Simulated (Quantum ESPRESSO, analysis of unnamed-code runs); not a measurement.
# MgF2 (P4_2/mnm), nudged elastic band: V_F hop (2.6 Å) (q = 0) (Quantum ESPRESSO)

How high is the barrier when F changes place in MgF2 (P4_2/mnm)? The case: V_F hop (2.6 Å), charge 0, in a cell of 72 host atoms with 1 F taken out.

Method: Quantum ESPRESSO plane-wave DFT, PBEsol, GBRV 1.5 PBEsol potentials; nudged elastic band between two relaxed defect structures, in Quantum ESPRESSO 7.5.

## (1) The starting structure

The cell holds 71 atoms: 24 Mg and 47 F. Cell: a = 9.195 Å, b = 9.195 Å, c = 9.131 Å, α = 90.0°, β = 90.0°, γ = 90.0°. It derives from MgF2 (space group P4_2/mnm). Nearest the centre at fractional (0.500, 0.500, 0.500): F47 at 1.29 Å, Mg61 at 1.50 Å, Mg67 at 1.50 Å, F64 at 2.46 Å, F70 at 2.47 Å, F9 at 2.51 Å, F15 at 2.51 Å, Mg42 at 3.24 Å.

The cell's shortest repeat is 9.1 Å.

## (2) Relaxation of the start point, charge 0

A barrier is counted from a minimum, so both ends are relaxed first. Small random displacements break the symmetry of the ideal sites, so that the defect can distort if it gains by it. The cell holds an odd number of electrons, so the run is spin-polarised with the moment held at 1 μB.

Contents of pw.in:

```
&CONTROL
  calculation = 'relax'
  prefix = 'pwscf'
  outdir = './tmp'
  pseudo_dir = './pseudo'
  tprnfor = .true.
  disk_io = 'low'
  nstep = 70
  forc_conv_thr = 0.00078
  etot_conv_thr = 0.0001
/
&SYSTEM
  ibrav = 0
  nat = 71
  ntyp = 2
  ecutwfc = 36
  ecutrho = 288
  nbnd = 289
  occupations = 'fixed'
  nspin = 2
  starting_magnetization(1) = 0.05
  starting_magnetization(2) = 0.0714
  tot_magnetization = 1
  nosym = .true.
/
&ELECTRONS
  conv_thr = 7d-08
  electron_maxstep = 100
  mixing_beta = 0.3
/
&IONS
  ion_dynamics = 'bfgs'
/
ATOMIC_SPECIES
Mg    24.3050 mg_pbesol_v1.4.uspp.F.UPF
F     18.9984 f_pbesol_v1.4.uspp.F.UPF
CELL_PARAMETERS angstrom
   9.1949209707    0.0000000000    0.0000000000
   0.0000000000    9.1949209707    0.0000000000
   0.0000000000    0.0000000000    9.1306547926
ATOMIC_POSITIONS crystal
Mg     0.2500098987    0.2524039264    0.1644452254
Mg    -0.0020633081   -0.0010533736   -0.0023136004
F      0.3486812712    0.3516038964   -0.0011317025
F      0.3991220454    0.1003865612    0.1680185953
F      0.1518231518    0.1482156957   -0.0001025864
F      0.0999787726    0.3986821414    0.1657156894
Mg     0.2478932736    0.2485710758    0.4979448271
Mg    -0.0005822716   -0.0031392002    0.3340099274
F      0.3487462135    0.3483027503    0.3300630260
F      0.3982755626    0.0982575996    0.5006736937
F      0.1487977924    0.1506260620    0.3316214191
F      0.0968516922    0.4036756742    0.4982985727
Mg     0.2498999071    0.2527219111    0.8315245279
Mg    -0.0021494728    0.0021256537    0.6679026536
F      0.3463611479    0.3486796196    0.6691048601
F      0.3986103124    0.1001246552    0.8335544119
F      0.1505195265    0.1543765735    0.6677873676
F      0.0956081658    0.4016384583    0.8347549710
Mg     0.2491344851    0.7531309586    0.1663595563
Mg     0.0012629979    0.5027229040   -0.0012879274
F      0.3498144929    0.8456461739    0.0008016089
F      0.3985556539    0.5971286816    0.1661839735
F      0.1529464554    0.6533551537   -0.0022102368
F      0.0973867565    0.9023980990    0.1637447873
Mg     0.2488749135    0.7497636802    0.5030749082
Mg     0.0026541529    0.4987402531    0.3319043564
F      0.3480344528    0.8516464817    0.3324555645
F      0.1493951074    0.6538489076    0.3325079508
F      0.0979750649    0.8982435273    0.4999665429
Mg     0.2489722928    0.7527017328    0.8348570856
Mg    -0.0001049997    0.5029067638    0.6651781834
F      0.3513973142    0.8485293093    0.6682599325
F      0.3995000754    0.5990692453    0.8307573487
F      0.1484995922    0.6510137735    0.6653502593
F      0.0987670201    0.9045083064    0.8321944557
Mg     0.7475213867    0.2508159663    0.1686389448
Mg     0.4992356317   -0.0008922971    0.0030651989
F      0.8500065635    0.3456360032   -0.0002243217
F      0.9015620009    0.0953777128    0.1674523620
F      0.6493205083    0.1538756176    0.0004831405
F      0.5990220979    0.3982916942    0.1660271626
Mg     0.7471958120    0.2484118708    0.5005128942
Mg     0.4975888966    0.0009589835    0.3313415467
F      0.8503378168    0.3465396851    0.3351929448
F      0.9016713098    0.0960176443    0.5020678518
F      0.6546581602    0.1513098907    0.3327206677
F      0.5981909583    0.3993028598    0.5024428105
Mg     0.7481599747    0.2498265002    0.8306256868
Mg     0.4989241310   -0.0021956938    0.6688420692
F      0.8480300254    0.3517655867    0.6667114209
F      0.8990715620    0.0974221612    0.8313960375
F      0.6515100952    0.1489077127    0.6646156451
F      0.5965878869    0.4003112097    0.8356968022
Mg     0.7483080790    0.7473430347    0.1675229213
Mg     0.5022571050    0.4976679099   -0.0003367994
F      0.8475180815    0.8456856788    0.0012012401
F      0.9013548781    0.5988522503    0.1633973199
F      0.6535175090    0.6490115008   -0.0006523160
F      0.5968376596    0.8995837188    0.1687373422
Mg     0.7471765056    0.7516240391    0.4998105349
Mg     0.4984385144    0.4982020121    0.3355792828
F      0.8456339965    0.8470840599    0.3335490534
F      0.9041746376    0.6001164286    0.5008903077
F      0.6504165688    0.6489070772    0.3350970192
F      0.6013671329    0.9010450105    0.5015940896
Mg     0.7517386176    0.7518492862    0.8353977303
Mg     0.4992619496    0.5024540893    0.6646331101
F      0.8506694156    0.8497622494    0.6688366378
F      0.9037656668    0.6003685880    0.8319158093
F      0.6488728807    0.6527056449    0.6651030704
F      0.5985220262    0.9029402806    0.8304074418
K_POINTS gamma
```

Launch:

```bash
OMP_NUM_THREADS=1 mpirun -n 4 pw.x -in pw.in > pw.out
```

The program printed:

```text
[shortened: banners, details of potentials and solvers, and blank lines are left out]
     gamma-point specific algorithms are used
     Message from routine setup:
     the system is metallic, specify occupations
     one sub-group per band group will be used
     scalapack distributed-memory algorithm (size of sub-group:  2*  2 procs)
     bravais-lattice index     =            0
     lattice parameter (alat)  =      17.3759  a.u.
     unit-cell volume          =    5209.4818 (a.u.)^3
     number of atoms/cell      =           71
     number of atomic types    =            2
     number of electrons       =       569.00 (up: 285.00, down: 284.00)
     number of Kohn-Sham states=          289
     kinetic-energy cutoff     =      36.0000  Ry
     charge density cutoff     =     288.0000  Ry
     scf convergence threshold =      7.0E-08
     mixing beta               =       0.3000
     number of iterations used =            8  plain     mixing
     energy convergence thresh.=      1.0E-04
     force convergence thresh. =      7.8E-04
     Exchange-correlation= SLA  PW   PSX  PSC
                           (   1   4  10   8   0   0   0)
     nstep                     =           70
     crystal axes: (cart. coord. in units of alat)
               a(1) = (   1.000000   0.000000   0.000000 )
               a(2) = (   0.000000   1.000000   0.000000 )
               a(3) = (   0.000000   0.000000   0.993011 )
     PseudoPot. # 1 for Mg read from file:
     mg_pbesol_v1.4.uspp.F.UPF
     Pseudo is Ultrasoft, Zval = 10.0
[...]
PseudoPot. # 2 for F  read from file:
     f_pbesol_v1.4.uspp.F.UPF
     Pseudo is Ultrasoft, Zval =  7.0
     atomic species   valence    mass     pseudopotential
     Mg               10.00    24.30500     Mg( 1.00)
     F                 7.00    18.99840     F ( 1.00)
     Starting magnetic structure
     atomic species   magnetization
     Mg              0.050
     F               0.071
     No symmetry found
     site n.     atom                  positions (alat units)
         1        Mg     tau(   1) = (   0.2500099   0.2524039   0.1632959  )
         2        Mg     tau(   2) = (  -0.0020633  -0.0010534  -0.0022974  )
         3        F      tau(   3) = (   0.3486813   0.3516039  -0.0011238  )
         4        F      tau(   4) = (   0.3991220   0.1003866   0.1668443  )
         5        F      tau(   5) = (   0.1518232   0.1482157  -0.0001019  )
         6        F      tau(   6) = (   0.0999788   0.3986821   0.1645575  )
         7        Mg     tau(   7) = (   0.2478933   0.2485711   0.4944645  )
         8        Mg     tau(   8) = (  -0.0005823  -0.0031392   0.3316754  )
[...]
number of k points=     1
                       cart. coord. in units 2pi/alat
        k(    1) = (   0.0000000   0.0000000   0.0000000), wk =   1.0000000
     Dense  grid:   214989 G-vectors     FFT dimensions: (  96,  96,  96)
     Smooth grid:    75957 G-vectors     FFT dimensions: (  72,  72,  72)
     Generating pointlists ...
     new r_m :   0.0861 (alat units)  1.4965 (a.u.) for type    1
     new r_m :   0.0861 (alat units)  1.4965 (a.u.) for type    2
     starting charge     561.7945, renormalised to     569.0000
     Self-consistent Calculation
     iteration #  1     ecut=    36.00 Ry     beta= 0.30
     total energy              =   -5293.01598666 Ry
     estimated scf accuracy    <       5.20157305 Ry
     total magnetization       =     1.00 Bohr mag/cell
     absolute magnetization    =     4.04 Bohr mag/cell
     iteration #  2     ecut=    36.00 Ry     beta= 0.30
     total energy              =   -5293.44733425 Ry
     estimated scf accuracy    <       0.94701467 Ry
     total magnetization       =     1.00 Bohr mag/cell
[...]
[... 82 further cycles ...]
[...]
iteration #  5     ecut=    36.00 Ry     beta= 0.30
     total energy              =   -5293.61750027 Ry
     estimated scf accuracy    <          2.6E-09 Ry
     total magnetization       =     1.00 Bohr mag/cell
     absolute magnetization    =     1.02 Bohr mag/cell
     iteration #  6     ecut=    36.00 Ry     beta= 0.30
     Magnetic moment per site  (integrated on atomic sphere of radius R)
     atom   1 (R=0.086)  charge=  8.0162  magn=  0.0005
     atom   2 (R=0.086)  charge=  8.0159  magn=  0.0001
     atom   3 (R=0.086)  charge=  6.4020  magn=  0.0002
     atom   4 (R=0.086)  charge=  6.4015  magn=  0.0002
     atom   5 (R=0.086)  charge=  6.4027  magn=  0.0001
     atom   6 (R=0.086)  charge=  6.4021  magn=  0.0002
     atom   7 (R=0.086)  charge=  8.0154  magn=  0.0004
     atom   8 (R=0.086)  charge=  8.0157  magn=  0.0002
[...]
End of self-consistent calculation
 ------ SPIN UP ------------
          k = 0.0000 0.0000 0.0000 (  9503 PWs)   bands (ev):
   -68.3894 -68.3469 -68.3421 -68.2328 -68.1995 -68.1980 -68.1939 -68.1908
   -68.1906 -68.1904 -68.1903 -68.1900 -68.1894 -68.1894 -68.1891 -68.1885
   -68.1884 -68.1874 -68.1868 -68.1841 -68.1839 -68.1825 -68.1759 -68.1717
   -35.3731 -35.3698 -35.3653 -35.3502 -35.3412 -35.3291 -35.3170 -35.3114
   -35.3066 -35.2267 -35.2194 -35.2089 -35.2019 -35.1955 -35.1933 -35.1932
   -35.1929 -35.1928 -35.1913 -35.1911 -35.1899 -35.1897 -35.1895 -35.1889
   -35.1859 -35.1846 -35.1837 -35.1837 -35.1832 -35.1811 -35.1808 -35.1803
   -35.1763 -35.1761 -35.1752 -35.1744 -35.1743 -35.1737 -35.1727 -35.1724
[...]
11.4121
 ------ SPIN DOWN ----------
          k = 0.0000 0.0000 0.0000 (  9503 PWs)   bands (ev):
   -68.3681 -68.3256 -68.3210 -68.2318 -68.1990 -68.1975 -68.1935 -68.1906
   -68.1904 -68.1899 -68.1897 -68.1895 -68.1892 -68.1889 -68.1886 -68.1883
   -68.1879 -68.1870 -68.1862 -68.1839 -68.1833 -68.1823 -68.1756 -68.1709
   -35.3519 -35.3465 -35.3369 -35.3173 -35.3077 -35.3044 -35.2990 -35.2932
   -35.2886 -35.2258 -35.2183 -35.2072 -35.2013 -35.1950 -35.1931 -35.1928
   -35.1924 -35.1922 -35.1908 -35.1905 -35.1893 -35.1891 -35.1890 -35.1885
   -35.1854 -35.1842 -35.1834 -35.1830 -35.1826 -35.1805 -35.1803 -35.1798
   -35.1757 -35.1754 -35.1749 -35.1739 -35.1737 -35.1730 -35.1722 -35.1719
[...]
11.6592
     highest occupied, lowest unoccupied level (ev):     7.2743    8.5621
!    total energy              =   -5293.61750028 Ry
     estimated scf accuracy    <          3.8E-10 Ry
     The total energy is the sum of the following terms:
     one-electron contribution =   -3374.53982420 Ry
     hartree contribution      =    1872.47462386 Ry
     xc contribution           =    -838.30973159 Ry
     ewald contribution        =   -2953.24256835 Ry
     total magnetization       =     1.00 Bohr mag/cell
     absolute magnetization    =     1.02 Bohr mag/cell
     convergence has been achieved in   6 iterations
     Forces acting on atoms (cartesian axes, Ry/au):
     atom    1 type  1   force =    -0.00022870    0.00020915    0.00035555
     atom    2 type  1   force =    -0.00011336    0.00034659   -0.00023137
     atom    3 type  2   force =     0.00034892    0.00039899   -0.00004912
     atom    4 type  2   force =     0.00017560   -0.00046171   -0.00009852
     atom    5 type  2   force =     0.00033641   -0.00035146    0.00013166
     atom    6 type  2   force =     0.00009051   -0.00043750   -0.00009021
     atom    7 type  1   force =     0.00021798    0.00028567    0.00018109
     atom    8 type  1   force =     0.00002377    0.00019093   -0.00000015
[...]
Total force =     0.003503     Total SCF correction =     0.000087
     Energy error            =      3.4E-05 Ry
     Gradient error          =      8.2E-04 Ry/Bohr
     number of scf cycles    =  14
     number of bfgs steps    =  13
     energy             old  =   -5293.6174660756 Ry
     energy             new  =   -5293.6175002766 Ry
     CASE: energy            _new < energy            _old
     new trust radius        =       0.0030897608 bohr
     new conv_thr            =       0.0000000007 Ry
ATOMIC_POSITIONS (crystal)
Mg               0.2488832634        0.2496459512        0.1662850175
Mg              -0.0003042685       -0.0006139245       -0.0001562657
F                0.3480016987        0.3477794200       -0.0001650344
F                0.4006369988        0.0984709094        0.1668384848
F                0.1501916520        0.1515274189       -0.0003163902
F                0.0977251393        0.4014641005        0.1663925357
Mg               0.2492778239        0.2501792793        0.4997314236
Mg              -0.0006124568       -0.0002496561        0.3334364065
[...]
Generating pointlists ...
     Self-consistent Calculation
     iteration #  1     ecut=    36.00 Ry     beta= 0.30
     total energy              =   -5293.61751858 Ry
     estimated scf accuracy    <       0.00000662 Ry
     total magnetization       =     1.00 Bohr mag/cell
     absolute magnetization    =     1.02 Bohr mag/cell
     iteration #  2     ecut=    36.00 Ry     beta= 0.30
     total energy              =   -5293.61751754 Ry
     estimated scf accuracy    <       0.00000238 Ry
     total magnetization       =     1.00 Bohr mag/cell
[...]
iteration #  5     ecut=    36.00 Ry     beta= 0.30
     total energy              =   -5293.61751790 Ry
     estimated scf accuracy    <          9.3E-10 Ry
     total magnetization       =     1.00 Bohr mag/cell
     absolute magnetization    =     1.02 Bohr mag/cell
     iteration #  6     ecut=    36.00 Ry     beta= 0.30
     Magnetic moment per site  (integrated on atomic sphere of radius R)
     atom   1 (R=0.086)  charge=  8.0161  magn=  0.0005
     atom   2 (R=0.086)  charge=  8.0158  magn=  0.0001
     atom   3 (R=0.086)  charge=  6.4018  magn=  0.0002
     atom   4 (R=0.086)  charge=  6.4016  magn=  0.0002
     atom   5 (R=0.086)  charge=  6.4026  magn=  0.0001
     atom   6 (R=0.086)  charge=  6.4021  magn=  0.0002
     atom   7 (R=0.086)  charge=  8.0155  magn=  0.0004
     atom   8 (R=0.086)  charge=  8.0158  magn=  0.0002
[...]
End of self-consistent calculation
 ------ SPIN UP ------------
          k = 0.0000 0.0000 0.0000 (  9503 PWs)   bands (ev):
   -68.3897 -68.3463 -68.3448 -68.2337 -68.2006 -68.1993 -68.1948 -68.1915
   -68.1913 -68.1911 -68.1894 -68.1892 -68.1890 -68.1881 -68.1880 -68.1876
   -68.1870 -68.1867 -68.1862 -68.1846 -68.1834 -68.1831 -68.1750 -68.1712
   -35.3733 -35.3701 -35.3656 -35.3507 -35.3426 -35.3298 -35.3185 -35.3109
   -35.3091 -35.2273 -35.2202 -35.2097 -35.2030 -35.1962 -35.1938 -35.1928
   -35.1920 -35.1919 -35.1913 -35.1909 -35.1905 -35.1902 -35.1895 -35.1876
   -35.1864 -35.1851 -35.1838 -35.1838 -35.1832 -35.1806 -35.1800 -35.1796
   -35.1772 -35.1771 -35.1743 -35.1741 -35.1739 -35.1733 -35.1727 -35.1723
[...]
11.4111
 ------ SPIN DOWN ----------
          k = 0.0000 0.0000 0.0000 (  9503 PWs)   bands (ev):
   -68.3684 -68.3250 -68.3236 -68.2326 -68.2000 -68.1988 -68.1943 -68.1912
   -68.1908 -68.1907 -68.1892 -68.1887 -68.1885 -68.1878 -68.1876 -68.1870
   -68.1865 -68.1863 -68.1860 -68.1840 -68.1831 -68.1828 -68.1747 -68.1703
   -35.3522 -35.3468 -35.3372 -35.3181 -35.3074 -35.3066 -35.3004 -35.2928
   -35.2911 -35.2264 -35.2191 -35.2080 -35.2024 -35.1958 -35.1930 -35.1925
   -35.1918 -35.1912 -35.1907 -35.1903 -35.1899 -35.1898 -35.1888 -35.1872
   -35.1859 -35.1845 -35.1835 -35.1831 -35.1827 -35.1798 -35.1795 -35.1794
   -35.1766 -35.1764 -35.1738 -35.1735 -35.1734 -35.1726 -35.1721 -35.1718
[...]
11.6590
     highest occupied, lowest unoccupied level (ev):     7.2734    8.5616
!    total energy              =   -5293.61751790 Ry
     estimated scf accuracy    <          1.6E-10 Ry
     The total energy is the sum of the following terms:
     one-electron contribution =   -3374.50553473 Ry
     hartree contribution      =    1872.45816880 Ry
     xc contribution           =    -838.30976274 Ry
     ewald contribution        =   -2953.26038922 Ry
     total magnetization       =     1.00 Bohr mag/cell
     absolute magnetization    =     1.02 Bohr mag/cell
     convergence has been achieved in   6 iterations
     Forces acting on atoms (cartesian axes, Ry/au):
     atom    1 type  1   force =    -0.00025458    0.00011262   -0.00004871
     atom    2 type  1   force =    -0.00004523    0.00037614    0.00005130
     atom    3 type  2   force =     0.00014249    0.00019379    0.00005148
     atom    4 type  2   force =     0.00011492   -0.00026072   -0.00010180
     atom    5 type  2   force =     0.00045178   -0.00028655    0.00015326
     atom    6 type  2   force =     0.00006612   -0.00030399    0.00001703
     atom    7 type  1   force =    -0.00027426    0.00019799    0.00010117
     atom    8 type  1   force =     0.00004940    0.00008737   -0.00004264
[...]
Total force =     0.002670     Total SCF correction =     0.000062
     Energy error            =      1.8E-05 Ry
     Gradient error          =      7.5E-04 Ry/Bohr
     bfgs converged in  15 scf cycles and  14 bfgs steps
     (criteria: energy <  1.0E-04 Ry, force <  7.8E-04 Ry/Bohr)
     End of BFGS Geometry Optimization
     Final energy             =   -5293.6175179029 Ry
Begin final coordinates
ATOMIC_POSITIONS (crystal)
Mg               0.2488832634        0.2496459512        0.1662850175
Mg              -0.0003042685       -0.0006139245       -0.0001562657
F                0.3480016987        0.3477794200       -0.0001650344
F                0.4006369988        0.0984709094        0.1668384848
F                0.1501916520        0.1515274189       -0.0003163902
F                0.0977251393        0.4014641005        0.1663925357
Mg               0.2492778239        0.2501792793        0.4997314236
Mg              -0.0006124568       -0.0002496561        0.3334364065
[...]
End final coordinates
   JOB DONE.
```

It took 9.5 min on 4 MPI ranks of Arm Neoverse V2, shared host; peak memory 1.6 GiB.

The steps of the relaxation:

| step | energy less that of the first step (eV) |
| --- | --- |
| 0 | 0.0000 |
| 1 | -0.1302 |
| 2 | -0.2208 |
| 3 | -0.2491 |
| 4 | -0.2566 |
| 5 | -0.2637 |
| 6 | -0.2703 |
| 7 | -0.2726 |
| 8 | -0.2748 |
| 9 | -0.2769 |
| 10 | -0.2779 |
| 11 | -0.2787 |
| 12 | -0.2793 |
| 13 | -0.2797 |
| 14 | -0.2800 |

The atoms that moved most (Å):

| atom | dx | dy | dz | length |
| --- | --- | --- | --- | --- |
| F47 | -0.025 | 0.040 | -0.022 | 0.052 |
| Mg61 | 0.008 | 0.014 | -0.039 | 0.042 |
| Mg67 | -0.001 | -0.022 | 0.036 | 0.042 |
| F33 | 0.014 | -0.006 | 0.038 | 0.041 |
| F46 | -0.039 | 0.010 | 0.005 | 0.041 |
| F27 | 0.009 | -0.038 | 0.011 | 0.040 |
| F28 | 0.024 | -0.030 | 0.009 | 0.040 |
| F44 | -0.028 | 0.022 | -0.017 | 0.039 |

Neighbours of F47 at the end:

| atom | distance (Å) |
| --- | --- |
| Mg61 | 1.984 |
| Mg67 | 1.984 |
| Mg42 | 1.994 |
| F15 | 2.787 |
| F64 | 2.787 |
| F70 | 2.788 |
| F9 | 2.789 |
| F52 | 2.811 |
| F46 | 2.813 |
| F50 | 2.815 |
| F44 | 2.816 |

This step gave:

```yaml
total_moment: 1.000 μB
integral_of_the_absolute_spin_density: 1.016 μB
highest_filled_level: 7.273 eV
lowest_empty_level: 8.562 eV
r_m_s_move_of_the_farther_half_of_the_atoms: 0.003993 Å
largest_move_from_the_ideal_geometry_of_this_structure_a_common_shift_of_the_far_atoms_taken_out: 0.03349 Å
```

The relaxation gained 0.280 eV and ended with a largest force component of 0.019 eV/Å.

(Continued in part 2 of 3.)

[Logs are printed without paths, hosts, clocks, repeated set-up lines and the standing remarks that a program may print on its own settings, such as how far it seeks lower states.]

[Hosts, paths, dates, database ids (printed as entryN), source tags and the programs' standing remarks are cut or masked in the printed files.]
